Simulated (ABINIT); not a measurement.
In2S3 (R-3c), treated twice.

```
In S
1.0
     3.28050    1.89400    5.85667
    -3.28050    1.89400    5.85667
     0.00000   -3.78800    5.85667
In S
4 6
Direct
  0.35500 0.35500 0.35500
  0.14500 0.14500 0.14500
  0.64500 0.64500 0.64500
  0.85500 0.85500 0.85500
  0.56000 0.94000 0.25000
  0.25000 0.56000 0.94000
  0.94000 0.25000 0.56000
  0.44000 0.06000 0.75000
  0.75000 0.44000 0.06000
  0.06000 0.75000 0.44000
```

The cell and positions come from the Crystallography Open Database and are kept as given unless a step says otherwise.

The first (ABINIT, G0W0 on PBEsol, norm-conserving files, 2×2×2 mesh, 185 bands, screening to 87.1 eV, Godby-Needs plasmon pole) moved the gap on the mesh from 0.62 eV to 1.63 eV.

**Question.** What gap does the second give (ABINIT, QSGW on PBEsol, norm-conserving files, 2×2×2 mesh, 185 bands, screening to 87.1 eV, Godby-Needs plasmon pole, carried to self-consistency)?

1.86 eV, that is +0.22 eV from the first. Updating levels and orbitals weakens the screening, and without vertex terms the gap overshoots.

A denser mesh or path gives a starting gap of 0.46 eV: the GW mesh misses a band edge, so its gaps are not the fundamental one.

The 2×2×2 mesh is coarse for this cell, which bears on the long-range parts of exchange and screening.

Wall times in the study that this comes from, which may hold more runs than are used here (ABINIT, PBEsol, In2S3, 10 atoms, cutoff 33 Ha), all on 8 MPI ranks of AMD EPYC 9R45 (Zen 5), shared host:

| run | k-mesh | bands | screening cutoff | frequencies | runs | wall time |
| --- | --- | --- | --- | --- | --- | --- |
| SCF | 4×4×4 | – | – | – | 1 | 90 s |
| states at fixed density | 2×2×2 | 203 | – | – | 1 | 1.7 min |
| screening | 2×2×2 | 185 | 3.2 Ha | plasmon pole | 1 | 68 s |
| G0W0 self-energy | 2×2×2 | 185 | 3.2 Ha | plasmon pole | 1 | 9.9 s |
| QSGW self-energy, one cycle | 2×2×2 | 185 | 3.2 Ha | plasmon pole | 7 | 77 s to 1.7 min each |
| screening, one cycle | 2×2×2 | 185 | 3.2 Ha | plasmon pole | 12 | 18 to 60 s each |

Each time is that of one step. Some steps read the files of earlier runs, which need not all be listed here.

[Paths, hosts, dates, memory and timing lines, banners, echoed tables and standing remarks are left out of the program output.]

[Logs are printed without paths, hosts, clocks, repeated set-up lines and the standing remarks that a program may print on its own settings, such as how far it seeks lower states.]

[Runs of the session that timed out or met a known fault of the program may be left out.]

[Hosts, paths, dates, database ids (printed as entryN), source tags and the programs' standing remarks are cut or masked in the printed files.]

[G0W0 gaps are taken among the corrected bands and points alone; a level outside them can change the order at an edge.]

[Where the unnamed code stands beside ABINIT at settings called matched, ABINIT's density can come from a denser mesh and the files from another edition; pairs whose starting gaps differed by over 0.03 eV were left out, so agreement reads better than it is.]
